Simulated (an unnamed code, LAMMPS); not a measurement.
# Settings and their price: glassy CaAl2Si2O8 (130 atoms)

Density of this cell: 2.71 g/cm³. The cell holds 130 atoms: 20 Al, 10 Ca, 80 O and 20 Si. Cell: a = 11.949 Å, b = 11.949 Å, c = 11.949 Å, α = 90.0°, β = 90.0°, γ = 90.0°. 130 atoms (20 Al, 10 Ca, 80 O, 20 Si) placed at random at 2.71 g/cm³, melted at 4500 K for 20 ps at fixed volume with the Morse and Coulomb pair potential with partial charges (Pedone, Malavasi, Menziani, Cormack and Segre, J. Phys. Chem. B 110, 11780 (2006)). Quenched from 4500 K to 300 K at 10 K/ps and fixed volume, held 5 ps.

Geometry: as built.

Reference run: Kohn-Sham DFT, PBE, PAW (set soft_2), plane waves (unnamed code), cutoff 420 eV, Γ point, fixed occupations.

- r.m.s. force component: 1.223 eV/Å
- pressure: 5.075 GPa
- gap (highest filled to lowest empty level): 3.104 eV
- SCF cycles: 9
- time: 24 s on 8 threads of Arm Neoverse V2, shared host

**Question.** The same geometry is run again with each of these changes. How far do the results move, and how long does each run take?
- dispersion D3(BJ)+ATM
- norm-conserving potentials (1240 eV)
- support functions low
- k-mesh 2×2×2
- support functions high
- cutoff 250 eV
- basis.xc_grid = 4 and hamiltonian.dispersion = "d3bj"

Differences are against the plane-wave reference (Kohn-Sham DFT, PBE, PAW (set soft_2), plane waves), whose r.m.s. force component is 1.22 eV/Å. Energies are set beside the reference only for runs with its functional, potentials and electron count. The program adds a Pulay correction for the finite basis to its stress, so pressure follows the cutoff otherwise than in a code without one. Times are for 8 threads of Arm Neoverse V2, shared host. The reference's time includes grids, which some other runs skip.

```csv
run,"Δ force, r.m.s. (meV/Å)",share of r.m.s. force (%),Δ energy (meV/atom),Δ pressure (GPa),Δ gap (eV),cycles,time,host memory (GiB)
reference,-,-,-,-,-,9,24 s,2.5
dispersion D3(BJ)+ATM,6.2,0.507,-,-1.90,0,9,22 s,2.5
norm-conserving potentials (1240 eV),14.0,1.15,-,-0.0284,-0.001,13,1.9 min,9.5
support functions low,0.807,0.0659,-4.59,0.0081,-0.0014,13,93 s,4.4
k-mesh 2×2×2,1.43,0.117,-0.326,0.0035,-0.0135,9,3.6 min,12
support functions high,0.59,0.0483,-4.68,7.0e-4,-1.0e-4,20,7.8 min,13
cutoff 250 eV,123,10.1,1141,2.33,-0.041,11,11 s,1.4
basis.xc_grid = 4 and hamiltonian.dispersion = "d3bj",6.05,0.495,-,-2.11,0,9,20 s,3.4
```

Among the changes of functional, dispersion, potentials or spin set against this reference that can be judged, norm-conserving potentials (1240 eV) moves the forces most, by 14 meV/Å r.m.s. (1.1 %). Left aside, for changing more than the model or being in doubt: basis.xc_grid = 4 and hamiltonian.dispersion = "d3bj" (6.1 meV/Å). Among numerical settings the force difference runs from 0.59 meV/Å (support functions high) to 123 meV/Å (cutoff 250 eV). At 130 atoms the fastest of the runs at a preset level, support functions low, takes roughly 3.9 times the time of plane waves (whose run also made extra analyses, so the like-for-like ratio is larger), in 13 SCF cycles against 9. Differences between support functions and plane waves include what basis error the plane-wave run still has. 

[Logs are printed without paths, hosts, clocks, repeated set-up lines and the standing remarks that a program may print on its own settings, such as how far it seeks lower states.]

[Hosts, paths, dates, database ids (printed as entryN), source tags and the programs' standing remarks are cut or masked in the printed files.]
